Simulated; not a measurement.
# Br_C (0) in a 108-atom cell of SiC (P6_3mc), part 2 of 2

How does the lattice of SiC (P6_3mc) respond to Br_C at charge 0, and which states lie at the filling edge? The model is a cell of 108 host atoms with 1 C taken out and 1 Br put in.

Plane-wave PAW DFT, r2SCAN; relaxation and single points of a defect supercell.

So far: Set-up; Geometry, r2SCAN.

### 2. Geometry, r2SCAN (continued)

Level of this step: plane-wave PAW DFT, r2SCAN; relaxation of all atoms of a defect supercell; PAW set soft_1.

Step by step:

| step | energy less that of the first step (eV) | largest force component (eV/Å) |
| --- | --- | --- |
| 1 | 0.0000 | 18.2369 |
| 2 | -8.8080 | 6.8489 |
| 3 | -13.4522 | 2.4785 |
| 4 | -14.3322 | 0.5383 |
| 5 | -14.2094 | 0.8723 |
| 6 | -14.4685 | 0.1483 |
| 7 | -14.4734 | 0.0678 |
| 8 | -14.4745 | 0.0619 |
| 9 | -14.4774 | 0.0936 |
| 10 | -14.4788 | 0.0947 |
| 11 | -14.4811 | 0.0592 |
| 12 | -14.4760 | 0.1225 |
| 13 | -14.4829 | 0.0755 |
| 14 | -14.4830 | 0.0600 |
| 15 | -14.4833 | 0.0056 |
| 16 | -14.4833 | 0.0055 |

Relaxation steps 5, 12 were tried and not accepted.

The atoms that moved most (Å, from the sites as typed, ahead of the random displacement, the mean shift of all atoms taken out):

| atom | dx | dy | dz | length |
| --- | --- | --- | --- | --- |
| Si89 | 0.484 | -0.274 | -0.193 | 0.589 |
| Si53 | -0.474 | -0.264 | -0.182 | 0.573 |
| Si51 | 0.008 | 0.001 | 0.547 | 0.547 |
| Si101 | 0.001 | 0.360 | -0.124 | 0.381 |
| C56 | -0.038 | 0.000 | -0.058 | 0.069 |
| C93 | 0.046 | 0.029 | 0.042 | 0.069 |
| C45 | 0.004 | -0.046 | 0.048 | 0.066 |
| Si14 | -0.028 | 0.018 | -0.050 | 0.061 |

The largest force component ends at 0.0055 eV/Å, within the tolerance of 0.02 eV/Å. The energy fell by 14.48 eV, counted from the randomly displaced start.

Neighbours of Br59 at the end:

| atom | distance (Å) |
| --- | --- |
| Si101 | 2.309 |
| Si51 | 2.415 |
| Si53 | 2.432 |
| Si89 | 2.482 |
| C11 | 3.071 |
| C47 | 3.081 |
| C23 | 3.102 |
| C45 | 3.107 |
| C57 | 3.120 |
| C95 | 3.124 |
| C71 | 3.134 |
| C93 | 3.149 |
| C56 | 3.152 |
| C92 | 3.153 |
| C107 | 3.159 |

### 3. Levels and charges at this geometry

Defect states can disperse in a cell of this size, so the energy is taken again at a 2×2×2 shifted mesh, on the relaxed structure. This run also reports how far each state near the gap is spread, and the spin density at the nuclei.

The sampling is now a 2×2×2 shifted mesh.

Input file q0_M1.point/input.yaml:

```yaml
crystal:
  checkpoint: "../q0_M1.relax.run"
  host: checkpoint
basis:
  ecutwfc: 500
  xc_grid: 2
hamiltonian:
  xc: r2scan
  pseudopotentials: { kind: paw, paw: { folder: soft_1 } }
kpoints:
  mp_grid: { grid: [2, 2, 2], shift: [0.5, 0.5, 0.5] }
magnetization:
  spin_polarized: true
  initial_magnetization: 1
  spin_locking: { lock_magnetization: hard }
scf:
  occupations: { method: fermi_dirac, width: 0.01 }
  max_iter: 60
output:
  forces: true
  eigenvalues: true
  charged_corrections:
    epsilon: [7.09, 7.09, 7.35]
    static_epsilon: [10.43, 10.43, 10.95]
    defect_position: [0.555556, 0.444444, 0.541528]
  eigenstates: { localisation: true }
  populations: true
  efg: {}
checkpoint:
  read: "../q0_M1.relax.run"
  write: "../q0_M1.point.run"
  compress: false
  write_wavefunctions: false
  write_every: 100000
```

Run with:

```
dft run input.yaml --threads 8 --pin off --max-ram 15073MiB --backend cpu --events-out ev --progress --plain --runs-dir out
```

Numbers of over 12 decimals in the logs are rounded to 6 here.

Log:

```text
[...]
crystal.checkpoint: the structure is that of <dir>, a `relax` run, at its step 16: its result, under r2scan at a charge of 0 e; 108 atoms read, 0 with a starting moment; crystal.structure_sha256 for this input is
[...]
Crystal: 108 atoms, lattice volume = 1116.095 Å³
Basis set: ecut = 500 eV, 28399 PW (Γ), exchange–correlation on 144×144×240 points (8 copies of the dense FFT grid, shifted against one another)
Bands: 326, of which v1, the nominal top of the filled ones, is band 218 counted from 1 (217 counted from 0)
Symmetry: 1 space group operations
[...]
k-points: 4 of 8 (time reversal used)
[...]
Stability of the state it starts from, as read at its close in the collinear treatment: not read, because the mixer in use, unlike msr1, does not test its closes by its own steps (another_mixer); its run was given moments
Starting moments: Σ|m| = 1 μB on 108 of 108 sites; this step starts from the density that it was given
[...]
SCF iter  12: F=-50664.748622 eV  HF=-50664.748622 eV  |F-HF|=1.91e-9  |Δ(HF+E_count)|=   7.23e-9  Δρ=4.43e-7 (↑4.25e-7 ↓4.43e-7)  dr2=6.71e-9  dr2_τ=2.85e-11  dr2_m=2.08e-10  M=1.000 μB ∫|m|=2.193 μB  ethr=5.35e-12  ⟨swp⟩=3.8  Hψ=5880  notcnv=0
SCF 1 converged in 12 iterations: F = -50664.748622 eV  dr2 = 6.71e-9
[...]
this state was not tested for a lower state beside it, because the mixer in use, unlike msr1, does not test its closes by its own steps (another_mixer; see scf.mixing.algorithm and scf.lower_state_search)
SCF converged after 12 iterations
Magnetization: 1.0000 μB (218.0000 up, 217.0000 down)
Absolute magnetization: 2.1991 μB (∫|ρ↑−ρ↓|, with the PAW one-centre terms)
[...]
Per-site moments (μB) at R_I (Å): [(-0.000490145, 0.775255), (0.00151782, 0.769966), (0.00113218, 0.773871), [... 105 left out ...]
Free energy (F): -50664.748622 eV
[...]
Internal energy: -50664.748622 eV  (E = F + TS)
E sigma→0 (E₀):  -50664.748622 eV
Fermi energy:    11.982729 (↑ 11.985683, ↓ 11.864585) eV
[...]
--- Forces (eV/Å), atoms counted from 1 ---
  atom   1  Si     0.00314312     0.00066691     0.03207320
  atom   2  Si    -0.04227734     0.02820581     0.13157872
  [... 8 atoms left out ...]
  atom  11  C     -0.04177090     0.01110384    -0.06355357
  [... 35 atoms left out ...]
  atom  47  C      0.07177206     0.00130066    -0.02574462
  [... 3 atoms left out ...]
  atom  51  Si    -0.01236233     0.01011926     0.07390905
  [... 1 atom left out ...]
  atom  53  Si    -0.18977682    -0.23004233    -0.02047289
  [... 5 atoms left out ...]
  atom  59  Br     0.19612250     0.10067788     0.05149460
  [... 11 atoms left out ...]
  atom  71  C     -0.11872504     0.03014244    -0.03414868
  [... 17 atoms left out ...]
  atom  89  Si     0.02595775    -0.00150836     0.03493208
  [... 5 atoms left out ...]
  atom  95  C     -0.01909444    -0.09945943    -0.07010948
  [... 5 atoms left out ...]
  atom 101  Si     0.11089828    -0.16339081     0.13398609
  [... 5 atoms left out ...]
  atom 107  C     -0.27865336    -0.04839849    -0.17117812
  [... 1 atom left out ...]
  max |Σ_I F_I| component: 2.47e-2 eV/Å
--- PAW observables at the nuclei: V_zz in 10²¹ V/m², potentials from the cell's mean, atoms counted from 1 ---
  [... 20 lines on atoms farther from the defect left out ...]
  atom  11  C  V_zz =    +0.705069   η = 0.3686   by run symmetry: allowed
            electrostatic potential = -418.769045 V   contact ρ = 865.744883 e/Å³   contact ρ_s (e/Å³): all electrons +0.224036, valence +0.236436
  [... 70 lines on atoms farther from the defect left out ...]
  atom  47  C  V_zz =    +0.637157   η = 0.3880   by run symmetry: allowed
[...]
atom  51  Si V_zz =    +6.699468   η = 0.0079   by run symmetry: allowed
[...]
atom  53  Si V_zz =    +5.385851   η = 0.1206   by run symmetry: allowed
[...]
atom  59  Br V_zz =   +10.124827   η = 0.9486   by run symmetry: allowed
[...]
atom  71  C  V_zz =    +0.598583   η = 0.6099   by run symmetry: allowed
[...]
atom  89  Si V_zz =    +4.772323   η = 0.0996   by run symmetry: allowed
[...]
atom  95  C  V_zz =    +0.724718   η = 0.5254   by run symmetry: allowed
[...]
atom 101  Si V_zz =    +9.970469   η = 0.0553   by run symmetry: allowed
[...]
atom 107  C  V_zz =    +0.675105   η = 0.3109   by run symmetry: allowed
[...]
--- Band table (eV; the first three rows and the last of 8) ---
[...]
[... further k-points left out ...]
--- Löwdin populations: 108 sites ---
  site symbol       q [e]    m [muB]
     0     Si      2.9330    -0.0023
     1     Si      2.9352     0.0038
  [... 8 atoms left out ...]
    10      C      4.9809     0.0346
  [... 35 atoms left out ...]
    46      C      4.9855     0.0409
  [... 3 atoms left out ...]
    50     Si      3.0982    -0.2108
  [... 1 atom left out ...]
    52     Si      3.1405     0.2917
  [... 5 atoms left out ...]
    58     Br      6.7776     0.0312
  [... 11 atoms left out ...]
    70      C      4.9866     0.0283
  [... 17 atoms left out ...]
    88     Si      3.1512     0.3222
  [... 5 atoms left out ...]
    94      C      4.9863     0.0450
  [... 5 atoms left out ...]
   100     Si      3.0035    -0.0115
  [... 5 atoms left out ...]
   106      C      4.9848     0.0292
  [... 1 atom left out ...]
  spilling = 0.010900 (of n_electrons = 435.000000)
```

Elapsed: 5.1 min, on 8 threads of Arm Neoverse V1, shared host; peak memory 11 GiB; 40 min of CPU time.

Reading the cycles: dr2 is the Hartree energy of the density residual (eV), the measure of convergence; HF is the Harris–Foulkes estimate of the energy, which meets the free energy F at convergence.

Under r2SCAN at a 2×2×2 shifted mesh the largest force component on this structure is 0.28 eV/Å, so it isn't at rest in these settings.

From eigenstates.tsv, first k-point; energies on the run's zero. The participation number counts the atoms that a state is spread over, of 108; bands count from 0.

| spin | band | energy (eV) | occupation | participation | largest share on | share |
| --- | --- | --- | --- | --- | --- | --- |
| down | 211 | 8.883 | 1.00 | 70.7 | C20 | 0.03 |
| down | 212 | 8.996 | 1.00 | 74.2 | C103 | 0.03 |
| down | 213 | 9.041 | 1.00 | 72.7 | C43 | 0.02 |
| down | 214 | 9.124 | 1.00 | 75.7 | C79 | 0.02 |
| down | 215 | 9.242 | 1.00 | 78.6 | C31 | 0.02 |
| down | 216 | 11.565 | 1.00 | 25.1 | Si51 | 0.16 |
| down | 217 | 12.338 | 0.00 | 89.7 | Si89 | 0.04 |
| down | 218 | 12.480 | 0.00 | 70.1 | Si64 | 0.03 |
| down | 219 | 12.648 | 0.00 | 77.1 | Si89 | 0.06 |
| down | 220 | 12.752 | 0.00 | 47.7 | Si101 | 0.07 |
| down | 221 | 12.867 | 0.00 | 77.3 | Si53 | 0.05 |
| up | 212 | 8.991 | 1.00 | 73.8 | C103 | 0.03 |
| up | 213 | 9.034 | 1.00 | 72.6 | C43 | 0.02 |
| up | 214 | 9.120 | 1.00 | 73.4 | C79 | 0.02 |
| up | 215 | 9.236 | 1.00 | 77.6 | C31 | 0.02 |
| up | 216 | 11.287 | 1.00 | 23.3 | Si89 | 0.14 |
| up | 217 | 11.807 | 1.00 | 25.6 | Si53 | 0.11 |
| up | 218 | 12.419 | 0.00 | 74.7 | Si88 | 0.02 |
| up | 219 | 12.498 | 0.00 | 67.6 | Si16 | 0.03 |
| up | 220 | 12.704 | 0.00 | 61.3 | Si51 | 0.05 |
| up | 221 | 12.875 | 0.00 | 65.6 | Si51 | 0.06 |
| up | 222 | 12.974 | 0.00 | 76.7 | Si51 | 0.05 |

Under r2SCAN at the first k-point of a 2×2×2 shifted mesh, the highest filled state is spin up, spread over 26 of 108 atoms, and the lowest empty one, 0.53 eV above it, is spin down, spread over 90 of 108 atoms.

Valence electrons by atom (Löwdin), nearest atoms first, with the excess over far atoms of the same element, which can also hold differences between inequivalent host sites (the log counts sites from 0):

| atom | distance from the centre (Å) | electrons | excess |
| --- | --- | --- | --- |
| Br59 | 0.05 | 6.778 | - |
| Si101 | 2.26 | 3.003 | 0.063 |
| Si51 | 2.44 | 3.098 | 0.158 |
| Si53 | 2.46 | 3.140 | 0.200 |
| Si89 | 2.47 | 3.151 | 0.211 |
| C95 | 3.10 | 4.986 | 0.005 |
| C47 | 3.10 | 4.986 | 0.004 |
| C71 | 3.11 | 4.987 | 0.005 |

The largest moments in the atoms' spheres: Si89 0.06, Si53 0.06, Si51 -0.04, C47 0.03, C95 0.02, C83 0.02 μB.

Contact couplings A = (2/3) μ0 ge μB gN μN ρs / (2S h), for each element's most abundant magnetic isotope:

| atom | isotope | distance from the centre (Å) | contact spin density (e/Å³) | A (MHz) |
| --- | --- | --- | --- | --- |
| Si89 | 29Si | 2.47 | 1.02 | -134.3 |
| Si53 | 29Si | 2.46 | 0.832 | -109.6 |
| Si51 | 29Si | 2.44 | -0.549 | 72.3 |
| Si50 | 29Si | 3.15 | 0.442 | -58.1 |
| C83 | 13C | 5.32 | 0.328 | 54.6 |
| C95 | 13C | 3.10 | 0.312 | 52.0 |
| C23 | 13C | 3.13 | 0.306 | 50.9 |
| Br59 | 79Br | 0.05 | 0.268 | 44.6 |
| C47 | 13C | 3.10 | 0.252 | 41.9 |
| C11 | 13C | 3.12 | 0.224 | 37.3 |

From the caveats of place-levels on the r2SCAN run of this state at a 2×2×2 shifted mesh, each cut to its opening words:

- charge 0 (1 μB): its sublattices stand up to 0.0400 Å off the host's, which by the two runs' forces adds about +0.03 eV to its energy against the host's, and moves the band [...]
- charge 0 (1 μB): flagged: stability check not made

### 4. Outcome

```
charge                                                                 : 0
total moment                                                           : 1.00 μB, locked in the input
energy gained in the first finished relaxation of this state as set up : 14.48 eV, from the randomly displaced start
largest displacement from the ideal sites                              : 0.59 Å
neighbours of Br59                                                     : Si 2.31, Si 2.41, Si 2.43, Si 2.48, C 3.07, C 3.08, C 3.10, C 3.11, C 3.12, C 3.12, C 3.13 Å
move of Br59 off its site                                              : 0.05 Å
highest filled state at the first k-point                              : spin up, spread over 26 of 108 atoms
lowest empty state at the first k-point                                : 0.53 eV above it, spin down, spread over 90 of 108 atoms
```

What this shows: At charge 0 the cell relaxes by 14.48 eV from its start (a figure that depends in part on that start) in its first finished relaxation; after the last one (r2SCAN) atoms stand up to 0.59 Å from the ideal sites; at the first k-point the highest filled state is spread over 26 of 108 atoms and the lowest empty one lies 0.53 eV above it. place-levels (r2SCAN) holds charge 0 at 1 μB, and puts (+1/0) at 2.14 eV and (0/−1) at 2.55 eV (with band filling) above the valence top, with a gap of 2.37 eV. The energy fell by 14.483 eV from the randomly displaced start; against the sites as typed, Si89 ends farthest off, by 0.59 Å, once the mean shift is taken out. Keep in mind: r2SCAN makes the gap too small and tends to spread out bound carriers; force components of up to 0.28 eV/Å remain in a run at the final settings.

[Logs are printed without paths, hosts, clocks, repeated set-up lines and the standing remarks that a program may print on its own settings, such as how far it seeks lower states.]

[Hosts, paths, dates, database ids (printed as entryN), source tags and the programs' standing remarks are cut or masked in the printed files.]

[A defect's name tells the site on which it was built; relaxed atoms can leave that site.]

[For some hosts the program warned that the k-mesh of the response run may be too coarse for force constants and the static dielectric constant; such warnings are not shown here.]
